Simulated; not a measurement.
# TlCl (Fm-3m): from the cell to its phonons, part 3 of 4

Wanted: phonon frequencies of TlCl (Fm-3m) and what follows from them.

DFT LDA, scalar-relativistic, plane waves, PAW; PAW set soft_1.

So far. Step 4 (Tight relaxation): The forces vanish by symmetry and the pressure is 0.000 GPa, within the tolerances set. The cell now holds 29.74 Å³/atom. Step 5 (Modes at Γ): Before it was imposed, the acoustic sum rule was missed by 4.0e-4 eV/Å² and the charge sum rule by 0.0020 e. Small misses are needed for a sound result but don't prove that mesh and cutoff are converged. The lowest optical mode is real, 89.5 cm⁻¹. The relaxed cell has a = 6.197 Å (conventional setting).

## Step 6: Response at finite wavevector

Stability and thermal properties need the whole zone. Linear response on a 4×4×4 q mesh gives force constants as far as a supercell of that size would, and the tensors from the zone-centre run are typed in so that the long-range dipole term is interpolated apart.

The input, input.yaml:

```yaml
crystal:
  lattice:
    - [0.0, 3.0983648508, 3.0983648508]
    - [3.0983648508, 0.0, 3.0983648508]
    - [3.0983648508, 3.0983648508, 0.0]
  atoms:
    - { symbol: Tl, position: [0.0, 0.0, 0.0] }
    - { symbol: Cl, position: [0.5, 0.5, 0.5] }
kpoints:
  mp_grid: { grid: [8, 8, 8] }
hamiltonian:
  xc: lda
  pseudopotentials: { kind: paw, paw: { folder: soft_1 }, xc_functional: pbe }
scf:
  occupations: { method: fixed }
output:
  eigenvalues: true
phonons:
  method: dfpt
  qmesh: [4, 4, 4]
  temperatures: { t_max: 1000, t_step: 50 }
  qpath:
    path:
      - [[0.0, 0.0, 0.0], [0.5, 0.0, 0.5], [0.625, 0.25, 0.625]]
      - [[0.375, 0.375, 0.75], [0.0, 0.0, 0.0], [0.5, 0.5, 0.5], [0.5, 0.25, 0.75], [0.5, 0.0, 0.5]]
    npoints: 10
  non_analytic_term:
    high_frequency_dielectric_tensor: [[5.1566, 0.0, 0.0], [0.0, 5.1566, 0.0], [0.0, 0.0, 5.1566]]
    born_effective_charges:
      - { species: Tl, tensor: [[1.9265, 0.0, 0.0], [0.0, 1.9265, 0.0], [0.0, 0.0, 1.9265]] }
      - { species: Cl, tensor: [[-1.9265, 0.0, 0.0], [0.0, -1.9265, 0.0], [0.0, 0.0, -1.9265]] }
    source: "zone-centre run at this cell"
```

The run is started by

```sh
dft run input.yaml --threads 4 --pin off --max-ram 10240MiB --backend cpu --events-out ev --progress --plain --runs-dir out
```

Numbers of over 12 decimals in the logs are rounded to 6 here.

The log of the run:

```text
[...]
Crystal: 2 atoms, lattice volume = 59.488 Å³
Basis set: ecut = 420 eV, 1211 PW (Γ), exchange–correlation on 60×60×60 points (8 copies of the dense FFT grid, shifted against one another)
Bands: 14, of which v1, the nominal top of the filled ones, is band 10 counted from 1 (9 counted from 0)
Symmetry: 48 space group operations
k-points: 29 of 512
[...]
SCF iter   1: F=—  HF=-12194.711205 eV  |F-HF|=—  |Δ(HF+E_count)|=         —  Δρ=4.17e-2  dr2=1.99e0  ethr=3.10e-3  ⟨swp⟩=4.6  Hψ=1994  notcnv=0  defer=40
[...]
SCF iter   9: F=-12194.013867 eV  HF=-12194.013867 eV  |F-HF|=1.82e-12  |Δ(HF+E_count)|=  1.64e-11  Δρ=2.08e-8  dr2=1.95e-13  ethr=1.00e-12  ⟨swp⟩=8.9  Hψ=2690  notcnv=0
SCF 1 converged in 9 iterations: F = -12194.013867 eV  dr2 = 1.95e-13
[...]
NSCF: frozen V_eff on 29 k-points
[...]
DFPT response loops at q = (0, 0, 0) (fractional): preconditioner auto → none (the input reference at scf.mixing.eps_inf says where Resta's filter doesn't serve); β = 0.50; Broyden in place of MSR1
[...]
SCF converged after 9 iterations
Free energy (F): -12194.013867 eV
[...]
Internal energy: -12194.013867 eV  (E = F + TS)
E sigma→0 (E₀):  -12194.013867 eV
Fermi energy:    5.002451 eV
[...]
--- Band table (eV; the first three rows and the last of 29) ---
  k-point 0: bands = [... 6 lower, 0.5413, 2.5497, 2.5497, 2.5497, 11.9912, 11.9912, 11.9912, 13.4208]
  k-point 1: bands = [... 6 lower, 0.2186, 2.5845, 2.5845, 2.9537, 10.5949, 11.3257, 11.3257, 13.3018]
  k-point 2: bands = [... 6 lower, -0.3260, 2.6724, 2.6724, 3.7424, 8.7947, 10.3184, 10.3184, 13.2508]
  k-point 28: bands = [... 6 lower, 0.1982, 1.4838, 1.4838, 3.8093, 9.0349, 9.7777, 9.7777, 14.5419]
--- Phonons (Γ-DFPT): 2 representative perturbations + reference (Σ response iterations 6) ---
  ASR residual: 1.917e-5 → 0.000e0 eV/Å²; symmetrization residual: 4.153e-6 eV/Å²
  ASR residual per site (eV/Å²): 1.92e-5 1.79e-5
  Γ frequencies (cm⁻¹): 0.00 0.00 0.00 89.51 89.51 89.51
--- Phonons (arbitrary-q DFPT): 8 irreducible q on the 4×4×4 mesh ---
  q = [0.0000, 0.0000, 0.0000] (star 1, of the zone-centre solve; hermiticity 9.33e-6, symmetrization 3.20e-11): -0.00 0.00 0.00 89.51 89.51 89.51
  q = [0.0000, 0.0000, 0.2500] (star 8, 2 solved perturbations on 288 of 512 k-point pairs; hermiticity 2.00e-6, symmetrization 9.53e-12): 29.87 29.87 48.07 111.82 111.82 167.36
[...]
q = [0.0000, 0.2500, 0.2500] (star 6, 4 solved perturbations in 528 linear systems a pass and spin channel, the states on 164 of 512 k-point pairs; hermiticity 2.76e-6, symmetrization 3.60e-13): 12.91 12.91 58.15 88.71 88.71 146.13
[...]
sum rule: each row above includes the acoustic sum rule's correction from the zone centre's row sums; it moved no ω² by more than (0.37 cm⁻¹)²
  mesh force constants: q→R imaginary residual 3.75e-18; ASR residual 1.917e-5 → 0.000e0 eV/Å²; symmetrization residual 1.776e-15 eV/Å²
  interpolated dispersion: 63 rows × 6 modes
  density of states and harmonic sums: on the 20×20×20 q-mesh, interpolated from the force constants of a 4×4×4 supercell (with the dipole–dipole term of supplied tensors)
  largest difference from the sums on the solved wave vectors: F 1.48e-2 eV, S 2.27e-5 and C_V 7.88e-6 eV/K
  zero-point energy: 0.028660 eV/cell   skipped modes (ω ≤ 0): 5, of them read as no rigid motion or as one in doubt: 2 (1.875e-3 modes/cell left out, lowest -13.51 cm⁻¹)   left out of the sums: 3.75e-4 of the cell's modes: C_V's classical limit lies that fraction below 3 k_B per atom; for a crystal, a wire or a layer, F and S can be off by more, and a phonons.interpolated_qmesh denser along its periods is the remedy for the sampling
```

The job ended after 63 s (4 threads of Intel Xeon Platinum 8488C (Sapphire Rapids), shared host; peak memory 1.2 GiB; 3.9 min of CPU time).

This step gave:

```yaml
sum_rule_residual_before_enforcement: 1.92e-5 eV/Å²
lowest_frequency_on_the_path: -13.51 cm⁻¹
highest_frequency_on_the_path_or_at_a_solved_wavevector: 167.4 cm⁻¹
lowest_mode_on_the_q_mesh_acoustic_modes_at_gamma_apart: -13.51 cm⁻¹
```

Frequencies (cm⁻¹) solved at each irreducible wavevector; negative means imaginary. Frequencies by wavevector, by row:

```
q in reciprocal lattice units  star  mode 1  mode 2  mode 3  mode 4  mode 5  mode 6
                        0 0 0     1       0       0       0    89.5    89.5    89.5
                     0 0 0.25     8    29.9    29.9    48.1   111.8   111.8   167.4
                     0 0 -0.5     4    38.1    38.1    71.1   128.5   128.5   164.2
                  0 0.25 0.25     6    12.9    12.9    58.1    88.7    88.7   146.1
                  0 0.25 -0.5    24    34.1    39.9      52   106.3   107.9   134.9
                 0 0.25 -0.25    12    19.5    37.8    63.6    85.9   126.2   154.5
                  0 -0.5 -0.5     3   -13.5    12.1    12.1    69.9    81.7    81.7
              0.25 -0.5 -0.25     6    17.1    17.1    50.5    77.7    77.7   138.6
```

Interpolated from a 4×4×4 q mesh, with the LO-TO term (at Γ the limit along the path; where Γ stands inside the path, tables give the limit on arrival). Phonon branches along the path, in cm⁻¹:

```
    point  branch 1  branch 2  branch 3  branch 4  branch 5  branch 6
        Γ         0         0         0        90        90       166
  halfway        13        13        58        89        89       146
        X       -14        12        12        70        82        82
  halfway        15        24        30        72        88        98
        U        26        34        48        78       104       127
jump to K        26        34        48        78       104       127
  halfway        18        35        57        92       121       161
        Γ         0         0         0        90        90       166
  halfway        30        30        48       112       112       167
        L        38        38        71       128       128       164
  halfway        37        39        59       108       114       150
        W        17        17        50        78        78       139
  halfway        16        18        40        74        83       115
        X       -14        12        12        70        82        82
```

The phonon branches as a text plot (rows in cm⁻¹):

```
    164 |****                   ********************
    156 |    **              ***                    **
    149 |      *            *                         **
    141 |                  *                            ****
    133 |       *
    126 |                 *  ***              *******       **
    118 |                *  *   *            *      **
    111 |        *      *  *     *          *         *
    103 |                **       **       *           *      *
     96 |  **          **        ****    **             *
     88 |**  *******  **     ****    ****               *      *
     81 |           ***   ***                            ********
     73 |           ******                      ***        ******
     66 |                    ***               *   ***
     58 |      ***         **   *            **       **
     51 |    **           *      *          *           ****
     43 |   *     **     *        **       *                **
     35 |               **********           ************     *
     28 |  *        *  *****      ***     ***
     20 |             ***   ******  *    **              ***** *
     13 | **************          ****  **                    ***
      5 | *                          *  *
     -2 |*                            **                       *
    -10 |            **                                         *
         Γ           X  U|K            Γ         L        W     X
```

Tetrahedra on a 20×20×20 mesh, mean over bins of 2 cm-1. Interpolated from a 4×4×4 q mesh. The phonon density of states by wavenumber; read off at these points:

```
wavenumber (cm⁻¹)  phonon density of states (1/cm⁻¹/cell)
            -13.0                                       0
             -7.0                                  3.0e-5
             -1.0                                  1.4e-4
              5.0                                  5.7e-4
             11.0                                 0.00399
             19.0                                  0.0562
             25.0                                  0.0667
             31.0                                  0.0729
             37.0                                   0.163
             43.0                                  0.0137
             49.0                                  0.0311
             55.0                                  0.0507
             57.0                                  0.0667
             61.0                                  0.0470
             67.0                                  0.0107
             73.0                                 0.00474
             81.0                                  0.0201
             87.0                                  0.0465
             93.0                                  0.0617
             99.0                                  0.0442
            105.0                                  0.0389
            111.0                                  0.0377
            117.0                                  0.0393
            123.0                                  0.0445
            129.0                                  0.0191
            135.0                                  0.0134
            143.0                                  0.0229
            149.0                                  0.0238
            155.0                                  0.0238
            161.0                                  0.0257
            167.0                                  0.0227
```

Phonopy on the run's constants, 15x15x15 mesh, Gaussian sigma 2.0 cm-1. Interpolated from a 4×4×4 q mesh. The partial phonon density of states by wavenumber; read off at these points; values in 1/cm⁻¹/cell:

```
wavenumber (cm⁻¹)       Cl       Tl
            -15.0        0        0
            -10.0   9.4e-5   9.1e-5
             -5.0   2.6e-4   2.5e-4
              0.0   2.7e-5   1.5e-4
              5.0   5.5e-5   3.6e-4
             10.0   6.6e-4  0.00372
             15.0  0.00477   0.0218
             20.0   0.0108   0.0463
             22.2   0.0117   0.0508
             25.0   0.0108   0.0521
             30.0  0.00701   0.0612
             35.0  0.00598    0.110
             37.2  0.00434    0.136
             40.0  0.00204   0.0832
             45.0  0.00173   0.0179
             50.0  0.00223   0.0315
             55.0  0.00303   0.0481
             57.2  0.00297   0.0523
             60.0  0.00226   0.0457
             65.0   7.7e-4   0.0200
             70.0  0.00106  0.00556
             75.0  0.00562  0.00348
             80.0   0.0146  0.00580
             85.0   0.0306  0.00856
             90.0   0.0460  0.00954
             92.2   0.0488  0.00903
             95.0   0.0443  0.00697
            100.0   0.0400  0.00451
            105.0   0.0351  0.00311
            110.0   0.0333  0.00188
            115.0   0.0356  0.00154
            120.0   0.0436  0.00107
            121.0   0.0453  0.00102
            125.0   0.0428   5.3e-4
            130.0   0.0181   2.3e-4
            135.0   0.0158   2.9e-4
            140.0   0.0192   1.9e-4
            145.0   0.0237   2.3e-4
            150.0   0.0229   2.7e-4
            155.0   0.0231   4.0e-4
            160.0   0.0245   8.1e-4
            163.6   0.0251  0.00148
            165.0   0.0236  0.00178
            170.0  0.00292   3.3e-4
            175.0        0        0
```

Second derivatives of the energy by pair, one row for each kind of neighbour of each atom listed. Each entry sums the pair over the periodic images of the supercell that the q mesh stands for, and in a polar crystal it holds the long-range dipole part too. Force constants by pair, by row:

```
atom  neighbour  distance (Å)  third of the trace (eV/Å²)  along the pair's line (eV/Å²)
 Tl1     itself             0                       1.784                              –
 Tl1         Cl         3.098                     -0.2432                        -0.5217
 Tl1         Tl         4.382                     -0.0099                        -0.3124
 Tl1         Cl         5.367                      -0.007                         0.0707
 Tl1         Tl         6.197                     -0.0498                        -0.1919
 Tl1         Cl         6.928                      0.0114                         0.0819
 Cl2     itself             0                       1.737                              –
 Cl2         Tl         3.098                     -0.2432                        -0.5217
 Cl2         Cl         4.382                      0.0427                        -0.0938
 Cl2         Tl         5.367                      -0.007                         0.0707
 Cl2         Cl         6.197                     -0.1641                        -0.4755
 Cl2         Tl         6.928                      0.0114                         0.0819
```

Symmetry leaves 8 wavevectors to solve. The lowest mode among them, the acoustic zeros apart, lies at q = (0, -0.5, -0.5) and is imaginary, 13.5i cm⁻¹, so the energy falls along it.

(Part 3 of 4 ends here.)

[Logs are printed without paths, hosts, clocks, repeated set-up lines and the standing remarks that a program may print on its own settings, such as how far it seeks lower states.]

[Hosts, paths, dates, database ids (printed as entryN), source tags and the programs' standing remarks are cut or masked in the printed files.]
